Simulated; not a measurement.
## Collinear magnetic orders of Cs2CuF4

Wanted: the moments of Cs2CuF4 and the energy of each order that was tried.

Method: PBEsol with U = 6 eV on Cu d; plane-wave spin-polarised DFT, collinear, default PAW files, self-consistent single point.

### 1. Set-up

The structure is tetragonal, space group I4/mmm (No. 139). Conventional cell: a = 4.319 Å, b = 4.319 Å, c = 14.126 Å, α = 90.00°, β = 90.00°, γ = 90.00°. Nearest to Cs lie 9 F at 2.98 to 3.11 Å. Cu has 6 F at 1.89 to 2.16 Å nearest. Nearest to F lie 1 Cu at 1.89 Å and 5 Cs at 3.06 to 3.11 Å. F has 2 Cu at 2.16 Å and 4 Cs at 2.98 Å nearest. Farther neighbours and most contacts between anions are not listed.

### 2. Run 1 (ferro +)

The first start has every moment pointing the same way.

input.yaml reads:

```yaml
crystal:
  lattice:
    - [-2.1597035575, 2.1597035575, 7.0632472]
    - [2.1597035575, -2.1597035575, 7.0632472]
    - [2.1597035575, 2.1597035575, -7.0632472]
  atoms:
    - { symbol: Cs, position: [0.35435957, 0.35435957, 0.0] }
    - { symbol: Cs, position: [0.64564043, 0.64564043, 0.0] }
    - { symbol: Cu, position: [0.0, 0.0, 0.0], spin: 1.0 }
    - { symbol: F, position: [0.13390815, 0.13390815, 0.0] }
    - { symbol: F, position: [0.86609184, 0.86609184, 0.0] }
    - { symbol: F, position: [0.5, 0.0, 0.5] }
    - { symbol: F, position: [0.0, 0.5, 0.5] }
magnetization:
  spin_polarized: true
kpoints:
  mp_grid: { grid: [10, 10, 10] }
hamiltonian:
  xc: pbesol
  hubbard:
    sites: [{ species: Cu, l: d, u_eff: 6.0 }]
    projectors: ortho-atomic
scf:
  occupations: { method: fermi_dirac, width: 0.1 }
checkpoint:
  write: ground.run
  compress: false
  write_wavefunctions: false
  write_every: 100000
```

Run with:

```console
> dft run input.yaml --threads 4 --pin off --max-ram 8192MiB --backend cpu --events-out ev --progress --plain --runs-dir out
```

Numbers of over 12 decimals in the logs are rounded to 6 here.

Output:

```text
basis.fft_grid_basis auto: the FFT boxes are laid along the combinations [[1, 0, 1], [0, 1, 1], [0, 0, 1]] of the cell's own vectors, 4.319, 4.319 and 7.695 Å long. The dense box has 30×30×54 points. Along the cell's own vectors, as sized, it would have 54×54×54, 3.24 times as many. Of the 16 symmetry operations that the crystal satisfies within crystal.symmetry.tolerance (time reversal apart; of a slab, those that k [...]
Engine: dft, aarch64-unknown-linux-gnu
Pseudopotentials: kind: paw
Pseudopotential: Cs, paw, valence charge 9, recommended cutoff 420 eV (normal), Cs.paw
Pseudopotential: Cu, paw, valence charge 19, recommended cutoff 420 eV (normal), Cu.paw
Pseudopotential: F, paw, valence charge 7, recommended cutoff 420 eV (normal), F.paw
Functional definition: PBEsol
  exchange = pbesol_x
  correlation = pbesol_c
Crystal: 7 atoms, lattice volume = 131.781 Å³
Basis set: ecut = 420 eV, 2559 PW (Γ), FFT grids on a1+a3, a2+a3, a3
Bands: 40, of which v1, the nominal top of the filled ones, is band 33 counted from 1 (32 counted from 0)
Symmetry: 16 space group operations
Space group: I4/mmm (ITA 139), of the structure as read, at distance tolerance 5.1e-5 Å
Magnetic group: BNS 139.531 (UNI 1191), of the structure as read, at distance tolerance 5.1e-5 Å
k-points: 102 of 1000
Non-local potential: Cs, projectors of the file, l = 0: 3, l = 1: 2, l = 2: 2, l = 3: 2
Non-local potential: Cu, projectors of the file, l = 0: 3, l = 1: 2, l = 2: 3, l = 3: 1
Non-local potential: F, projectors of the file, l = 0: 2, l = 1: 2, l = 2: 1
PAW form: soft (Blöchl's): semilocal exchange-correlation on the pseudo side does not see the compensation charge
PAW frozen core: Cs, regenerated for the run's functional, and the local potential with it (the file was generated under x = pbe(κ = 0.804, μ = 0.219515), c = pbe(β = 0.066725))
PAW frozen core: Cu, regenerated for the run's functional, and the local potential with it (the file was generated under x = pbe(κ = 0.804, μ = 0.219515), c = pbe(β = 0.066725))
PAW frozen core: F, regenerated for the run's functional, and the local potential with it (the file was generated under x = pbe(κ = 0.804, μ = 0.219515), c = pbe(β = 0.066725))
PAW one-centre angular grid: Cs, 194 points (default); XC on 64 Gauss nodes
PAW one-centre angular grid: Cu, 590 points (default); XC on 64 Gauss nodes
PAW one-centre angular grid: F, 110 points (default); XC on 64 Gauss nodes
Initial density: superposition of atomic densities (chi_scale 0.1, normalization cell, long waves kept (reshape's long-wave potential 0.22 eV rms))
Starting moments: Σ|m| = 1 μB on 1 of 7 sites
Initial wavefunctions: pseudopotential atomic-orbital guess
Functional: x = pbesol(κ = 0.804, μ = 0.123457), c = pbesol(β = 0.046)
SCF iter   1: F=—  HF=-20977.260164 eV  |F-HF|=—  |Δ(HF+E_count)|=         —  Δρ=1.36e-1 (↑9.79e-2 ↓1.36e-1)  dr2=5.76e1  dr2_m=2.01e0  M=0.169 μB ∫|m|=0.179 μB  β_m=0.30  ethr=3.10e-3  ⟨swp⟩=8.0  Hψ=35843  notcnv=0
preconditioner: auto → Kerker (q_TF=auto, 2.425 Å⁻¹)  [metal: Δε(μ)=0.020 eV  Ē_g=12.678 eV  σ=0.100 eV  W_gap=0.05  n_scr=32 (ndim 8)  ℏωp=24.4 eV  f_vac=0.021  D(μ)=3.85/eV (n_scr^D=32)]
spin=Collinear: Kerker preconditioning applied to the charge; magnetization (m = ρ↑ − ρ↓) channel mixes plain (no charge-response kernel on spin).
SCF iter   2: F=—  HF=-20966.854791 eV  |F-HF|=—  |Δ(HF+E_count)|=    1.04e1  Δρ=3.46e-2 (↑2.63e-2 ↓3.46e-2)  dr2=6.15e0  dr2_m=2.73e-1  M=0.663 μB ∫|m|=0.672 μB  β_m=0.30  ethr=3.10e-3  ⟨swp⟩=4.0  Hψ=22158  notcnv=0  defer=204
SCF iter   3: F=—  HF=-20965.992677 eV  |F-HF|=—  |Δ(HF+E_count)|=   8.62e-1  Δρ=1.79e-2 (↑1.38e-2 ↓1.79e-2)  dr2=2.70e0  dr2_m=6.87e-2  M=0.869 μB ∫|m|=0.880 μB  β_m=0.30  ethr=3.10e-3  ⟨swp⟩=2.2  Hψ=14303  notcnv=0  defer=426
SCF iter   4: F=—  HF=-20965.796394 eV  |F-HF|=—  |Δ(HF+E_count)|=   1.96e-1  Δρ=1.47e-2 (↑1.18e-2 ↓1.47e-2)  dr2=1.46e0  dr2_m=8.37e-2  M=0.987 μB ∫|m|=1.005 μB  β_m=1.00  ethr=3.10e-3  ⟨swp⟩=2.7  Hψ=13381  notcnv=0  defer=451
SCF iter   5: F=—  HF=-20965.482446 eV  |F-HF|=—  |Δ(HF+E_count)|=   3.14e-1  Δρ=8.62e-3 (↑7.22e-3 ↓8.62e-3)  dr2=4.40e-1  dr2_m=9.65e-3  M=0.999 μB ∫|m|=1.039 μB  β_m=1.00  ethr=2.25e-3  ⟨swp⟩=3.4  Hψ=16497  notcnv=0  defer=494
SCF iter   6: F=—  HF=-20965.556051 eV  |F-HF|=—  |Δ(HF+E_count)|=   7.36e-2  Δρ=6.90e-3 (↑3.43e-3 ↓6.90e-3)  dr2=2.55e-1  dr2_m=7.45e-3  M=1.000 μB ∫|m|=1.043 μB  β_m=1.00  ethr=6.77e-4  ⟨swp⟩=2.3  Hψ=17527  notcnv=0  defer=492
SCF iter   7: F=—  HF=-20965.654703 eV  |F-HF|=—  |Δ(HF+E_count)|=   9.87e-2  Δρ=1.22e-2 (↑5.65e-3 ↓1.22e-2)  dr2=2.46e-1  dr2_m=1.55e-2  M=0.999 μB ∫|m|=1.036 μB  β_m=0.30  ethr=3.93e-4  ⟨swp⟩=4.0  Hψ=14543  notcnv=0  defer=493
SCF iter   8: F=—  HF=-20965.678593 eV  |F-HF|=—  |Δ(HF+E_count)|=   2.39e-2  Δρ=3.02e-3 (↑3.02e-3 ↓3.01e-3)  dr2=4.83e-2  dr2_m=2.47e-3  M=1.000 μB ∫|m|=1.042 μB  β_m=1.00  ethr=3.78e-4  ⟨swp⟩=2.3  Hψ=11353  notcnv=0  defer=490
SCF iter   9: F=—  HF=-20965.740918 eV  |F-HF|=—  |Δ(HF+E_count)|=   6.23e-2  Δρ=5.61e-3 (↑2.98e-3 ↓5.61e-3)  dr2=7.48e-2  dr2_m=3.67e-3  M=1.000 μB ∫|m|=1.038 μB  β_m=0.30  ethr=7.42e-5  ⟨swp⟩=2.2  Hψ=15367  notcnv=0  defer=490
SCF iter  10: F=—  HF=-20965.752884 eV  |F-HF|=—  |Δ(HF+E_count)|=   1.20e-2  Δρ=2.83e-3 (↑1.08e-3 ↓2.83e-3)  dr2=1.01e-2  dr2_m=2.87e-3  M=1.000 μB ∫|m|=1.042 μB  β_m=1.00  ethr=7.42e-5  ⟨swp⟩=2.0  Hψ=17222  notcnv=0  defer=492
[...]
spin-set hold released at iteration 13 (site moments contracting): the magnetisation degrees of freedom join the quasi-Newton model from the next iteration; the mixer history was flushed
[...]
SCF iter  21: F=—  HF=-20965.842218 eV  |F-HF|=—  |Δ(HF+E_count)|=   3.15e-6  Δρ=1.50e-5 (↑9.16e-6 ↓1.50e-5)  dr2=1.05e-6  dr2_m=7.89e-8  M=1.000 μB ∫|m|=1.032 μB  β_m=0.93  ethr=2.28e-8  ⟨swp⟩=2.1  Hψ=12479  notcnv=0  defer=494
SCF iter  22: F=—  HF=-20965.842219 eV  |F-HF|=—  |Δ(HF+E_count)|=   5.22e-7  Δρ=4.51e-6 (↑4.51e-6 ↓4.23e-6)  dr2=2.45e-7  dr2_m=1.57e-10  M=1.000 μB ∫|m|=1.032 μB  β_m=0.96  ethr=1.62e-9  ⟨swp⟩=2.0  Hψ=12052  notcnv=0  defer=494
iter 23 met the thresholds in force, and the SCF goes on: an eigenvalue changes by 0.63 meV, over its tolerance of 0.50 meV (output.eigenvalues, Limitations)
SCF iter  23: F=-20965.842219 eV  HF=-20965.842219 eV  |F-HF|=3.44e-8  |Δ(HF+E_count)|=   1.18e-7  Δρ=4.23e-6 (↑3.81e-6 ↓4.23e-6)  dr2=5.93e-8  dr2_m=8.48e-10  M=1.000 μB ∫|m|=1.032 μB  β_m=0.85  ethr=1.54e-10  ⟨swp⟩=11.5  Hψ=33088  notcnv=0
SCF iter  24: F=-20965.842219 eV  HF=-20965.842219 eV  |F-HF|=1.18e-8  |Δ(HF+E_count)|=  6.29e-10  Δρ=2.90e-6 (↑2.27e-6 ↓2.90e-6)  dr2=2.19e-8  dr2_m=6.25e-10  M=1.000 μB ∫|m|=1.032 μB  ethr=9.13e-11  ⟨swp⟩=1.0  Hψ=22454  notcnv=0
SCF 1 converged in 24 iterations: F = -20965.842219 eV  dr2 = 2.19e-8
  greatest PAW one-centre occupation: 1.000 electrons in one spin orbital (limit 2), on the Cu atom at site 2 (counted from 0), in its partial waves of l = 0
Symmetry: 8 space group operations
k-points: 171 of 1000
Initial density: read from a saved state, or passed on in memory by an earlier SCF of this step, an earlier step, the calling program or the single point that the run made first
Starting moments: Σ|m| = 1 μB on 1 of 7 sites; this step starts from the density that it was given
Initial wavefunctions: those read from a saved state, or passed on in memory by an earlier step or the calling program
iter 1 solved again at ethr=3.37e-11 eV; its pass at ethr=1.54e-6 eV (dr2=2.19e-8 eV) is discarded
SCF iter   1: F=—  HF=-20965.842219 eV  |F-HF|=—  |Δ(HF+E_count)|=         —  Δρ=2.89e-6 (↑2.27e-6 ↓2.89e-6)  dr2=2.19e-8  dr2_m=6.25e-10  M=1.000 μB ∫|m|=1.032 μB  ethr=3.37e-11  ⟨swp⟩=1.0  Hψ=64344  notcnv=0
preconditioner: auto → Resta (q_TF=auto, 2.425 Å⁻¹)  ε∞=3.9  [insulator: Δε(μ)=1.492 eV  Ē_g=14.422 eV  σ=0.100 eV  W_gap=1.00  n_scr=32 (ndim 8)  ℏωp=24.4 eV  f_vac=0.085  D(μ)=0.00/eV (n_scr^D=0)  ε∞_Penn≈3.9]
spin=Collinear: Resta preconditioning applied to the charge; magnetization (m = ρ↑ − ρ↓) channel mixes plain (no charge-response kernel on spin).
SCF iter   2: F=—  HF=-20965.840893 eV  |F-HF|=—  |Δ(HF+E_count)|=   1.33e-3  Δρ=1.78e-3 (↑1.09e-3 ↓1.78e-3)  dr2=7.24e-3  dr2_m=3.24e-4  M=1.000 μB ∫|m|=1.032 μB  ethr=1.54e-6  ⟨swp⟩=1.0  Hψ=56487  notcnv=0
SCF iter   3: F=—  HF=-20965.842235 eV  |F-HF|=—  |Δ(HF+E_count)|=   1.34e-3  Δρ=2.32e-4 (↑1.24e-4 ↓2.32e-4)  dr2=1.03e-4  dr2_m=5.05e-6  M=1.000 μB ∫|m|=1.032 μB  ethr=1.54e-6  ⟨swp⟩=1.2  Hψ=38532  notcnv=0
SCF iter   4: F=—  HF=-20965.842219 eV  |F-HF|=—  |Δ(HF+E_count)|=   1.65e-5  Δρ=2.05e-5 (↑1.22e-5 ↓2.05e-5)  dr2=1.23e-6  dr2_m=6.00e-8  M=1.000 μB ∫|m|=1.032 μB  ethr=2.51e-7  ⟨swp⟩=1.0  Hψ=28728  notcnv=0
an SCF along what the orbitals of the run's state read of its open shells (or to have them read: on a GPU, or by another smearing), with 8 of the crystal's symmetry operations given up (171 k-points in place of 102), reached no lower state that the run goes on to. This is no proof of a minimum
SCF converged after 24 iterations
an eigenvalue changed by more than its tolerance at an iteration that met the thresholds in force, so the SCF went on 1 time: the last check found none over its tolerance
Magnetization: 1.0000 μB (33.0000 up, 32.0000 down)
Absolute magnetization: 1.0266 μB (∫|ρ↑−ρ↓|, with the PAW one-centre terms)
Spin contamination: 0.0006 ħ² per cell (⟨S²⟩ above its minimum at these occupations)
Per-site moments (μB) at R_I (Å): [(0.00069978, 1.230410), (0.00069978, 1.230410), (0.766959, 0.780307), (0.055124, 0.780307), (0.055124, 0.780307), (0.040477, 0.890878), (0.040477, 0.890878)]
Free energy (F): -20965.842219 eV
Harris-Foulkes:  -20965.842219 eV  (|F-HF|=1.18e-8)
Internal energy: -20965.842177 eV  (E = F + TS)
E sigma→0 (E₀):  -20965.842198 eV
Entropy (-TS):   -0.000042 eV (-0.006 meV/atom)
Fermi energy:    5.505644 eV
--- Per-component energies (eV) ---
  E_band       = -731.290455
  E_kinetic    = 1404.839907
  E_local      = -10721.295472  (includes V_loc(G=0)·N_el)
  E_nonlocal   = 748.585487
  E_hartree    = 4692.576716
  E_xc         = -749.211099
  E_vxc        = -773.690979  (∫ρ·V_xc dr)
  E_hubbard    = 0.646034  (on-site DFT+U / exact-exchange correction)
  E_vhub       = -26.335604  (the Hubbard potential's part of the band-sum identity)
  E_paw        = -12364.141849  (= ΣΔE_a)
  E_vpaw       = -748.558069  (= ΣTr[D̂ρ^β])
  E_aug_tail   = 0.008208  (compensation charges beyond the density's cutoff)
  E_ewald      = -3978.514403
  E_core_change = 0.664293  (= ΣΔE_core)
  E_smearing   = -0.000042  (= −TS)
  E_closure    = -0.000000  (closes the sum)
  Σ components = -20965.842219   (vs F -20965.842219, Δ=0.00e0)
Occupation matrices written to <dir>
```

It took 2.5 min on 4 threads of Arm Neoverse V1, shared host; peak memory 3.9 GiB.

Site moment by atom:

```
atom  site moment (μB)
 Cs1             0.001
 Cs2             0.001
 Cu3             0.767
  F4             0.055
  F5             0.055
  F6             0.040
  F7             0.040
```

The run ends ferromagnetic, with moments up to 0.767 μB.

### 3. Start 2: antiferro q=(0,0,1/2) +−

Wavevectors q are in fractions of the reciprocal vectors of the first cell as typed.

Now an order with opposed moments, at the same cutoff and smearing.

To compare like with like, the orbital state of the lowest run so far is carried over.

This order needs a doubled cell of 14 atoms.

input.yaml reads:

```yaml
crystal:
  lattice:
    - [-2.1597035575, 2.1597035575, 7.0632472]
    - [2.1597035575, -2.1597035575, 7.0632472]
    - [4.319407115, 4.319407115, -14.1264944]
  atoms:
    - { symbol: Cs, position: [0.35435957, 0.35435957, 0.0] }
    - { symbol: Cs, position: [0.35435957, 0.35435957, 0.5] }
    - { symbol: Cs, position: [0.64564043, 0.64564043, 0.0] }
    - { symbol: Cs, position: [0.64564043, 0.64564043, 0.5] }
    - { symbol: Cu, position: [0.0, 0.0, 0.0], spin: 1.0 }
    - { symbol: Cu, position: [0.0, 0.0, 0.5], spin: -1.0 }
    - { symbol: F, position: [0.13390815, 0.13390815, 0.0] }
    - { symbol: F, position: [0.13390815, 0.13390815, 0.5] }
    - { symbol: F, position: [0.86609184, 0.86609184, 0.0] }
    - { symbol: F, position: [0.86609184, 0.86609184, 0.5] }
    - { symbol: F, position: [0.5, 0.0, 0.25] }
    - { symbol: F, position: [0.5, 0.0, 0.75] }
    - { symbol: F, position: [0.0, 0.5, 0.25] }
    - { symbol: F, position: [0.0, 0.5, 0.75] }
magnetization:
  spin_polarized: true
kpoints:
  mp_grid: { grid: [10, 10, 5] }
hamiltonian:
  xc: pbesol
  hubbard:
    occupation_matrices:
      a2_more:
        matrix:
          - [0.9908, 0.0, 0.0, 0.0, 0.0]
          - [0.0, 0.9971, 0.0, 0.0, 0.0]
          - [0.0, 0.0, 0.9971, 0.0, 0.0]
          - [0.0, 0.0, 0.0, 0.9961, 0.0]
          - [0.0, 0.0, 0.0, 0.0, 0.998]
      a2_less:
        matrix:
          - [0.2415, 0.0, 0.0, 0.0, 0.0]
          - [0.0, 0.9977, 0.0, 0.0, 0.0]
          - [0.0, 0.0, 0.9977, 0.0, 0.0]
          - [0.0, 0.0, 0.0, 0.9939, 0.0]
          - [0.0, 0.0, 0.0, 0.0, 0.998]
    sites:
      - { site: 4, l: d, u_eff: 6.0, starting_ns: [{ spin: up, occupation_matrix: a2_more }, { spin: down, occupation_matrix: a2_less }] }
      - { site: 5, l: d, u_eff: 6.0, starting_ns: [{ spin: up, occupation_matrix: a2_less }, { spin: down, occupation_matrix: a2_more }] }
    projectors: ortho-atomic
scf:
  occupations: { method: fermi_dirac, width: 0.1 }
  lower_state_search: "off"
checkpoint:
  write: ground.run
  compress: false
  write_wavefunctions: false
  write_every: 100000
```

Output:

```text
[...]
Crystal: 14 atoms, lattice volume = 263.562 Å³
Basis set: ecut = 420 eV, 5165 PW (Γ)
Bands: 80, of which v1, the nominal top of the filled ones, is band 65 counted from 1 (64 counted from 0)
Symmetry: 8 space group operations
[...]
k-points: 93 of 500
[...]
Starting moments: Σ|m| = 2 μB on 2 of 14 sites
Starting magnetic order: antiferromagnet; a translation exchanges its spin sublattices: spin-degenerate at every k-point
[...]
SCF iter   1: F=—  HF=-41951.782093 eV  |F-HF|=—  |Δ(HF+E_count)|=         —  Δρ=1.11e-1 (↑1.11e-1 ↓1.11e-1)  dr2=1.03e2  dr2_m=2.72e0  M=0.000 μB ∫|m|=0.728 μB  β_m=0.30  ethr=3.10e-3  ⟨swp⟩=8.0  Hψ=31352  notcnv=0  defer=105
[...]
SCF iter  18: F=-41931.702904 eV  HF=-41931.702904 eV  |F-HF|=5.61e-9  |Δ(HF+E_count)|=   2.04e-8  Δρ=4.69e-7 (↑4.69e-7 ↓4.69e-7)  dr2=2.95e-9  dr2_m=2.16e-11  M=0.000 μB ∫|m|=1.925 μB  ethr=7.69e-11  ⟨swp⟩=1.0  Hψ=19615  notcnv=0
SCF 1 converged in 18 iterations: F = -41931.702904 eV  dr2 = 2.95e-9
[...]
SCF converged after 18 iterations
Magnetization: 0.0000 μB (65.0000 up, 65.0000 down)
Absolute magnetization: 1.9133 μB (∫|ρ↑−ρ↓|, with the PAW one-centre terms)
[...]
Per-site moments (μB) at R_I (Å): [(0.00088102, 1.230410), (-0.00088102, 1.230410), (0.00088102, 1.230410), (-0.00088102, 1.230410), (0.754946, 0.780307), (-0.754946, 0.780307), (0.052807, 0.780307), (-0.052807, 0.780307), (0.052807, 0.780307), (-0.052807, 0.780307), (-7.26682993966352e-18, 0.890878), (9.753993900574192e-18, 0.890878), (-1.219770814354061e-17, 0.890878), (1.4684872104451426e-17, 0.890878)]
Free energy (F): -41931.702904 eV
[...]
Internal energy: -41931.702883 eV  (E = F + TS)
E sigma→0 (E₀):  -41931.702893 eV
Entropy (-TS):   -0.000020 eV (-0.001 meV/atom)
Fermi energy:    5.597004 eV
[...]
--- Specified on-site occupations, and those of the state reported ---
  electrons in the specified blocks: 18.4158 specified, 18.4257 found
  site 4 (l=d) ↓: largest change of an orbital's occupation 0.0039; electrons 4.2288 specified, 4.2361 found; spectral distance 0.0048
  site 5 (l=d) ↑: largest change of an orbital's occupation 0.0039; electrons 4.2288 specified, 4.2361 found; spectral distance 0.0048
[...]
Occupation matrices written to <dir>
```

Elapsed: 73 s, on 4 threads; peak memory 3 GiB; 4.8 min of CPU time.

Site moment by atom:

```
atom  site moment (μB)
 Cs1             0.001
 Cs2            -0.001
 Cs3             0.001
 Cs4            -0.001
 Cu5             0.755
 Cu6            -0.755
  F7             0.053
  F8            -0.053
  F9             0.053
 F10            -0.053
 F11             0.000
 F12             0.000
 F13             0.000
 F14             0.000
```

The run ends antiferromagnetic, with moments up to 0.755 μB, 1.32 meV an atom below the first run in free energy.

(Continued in part 2 of 2.)

[Logs and program files are shortened in this print: banners, set-up blocks, solver, clock and traceback lines can be left out without a mark of their own.]

[Logs are printed without paths, hosts, clocks, repeated set-up lines and the standing remarks that a program may print on its own settings, such as how far it seeks lower states.]

[Hosts, paths, dates, database ids (printed as entryN), source tags and the programs' standing remarks are cut or masked in the printed files.]

[Where a cell is said to come from a database of computed structures, the database is the Materials Project.]
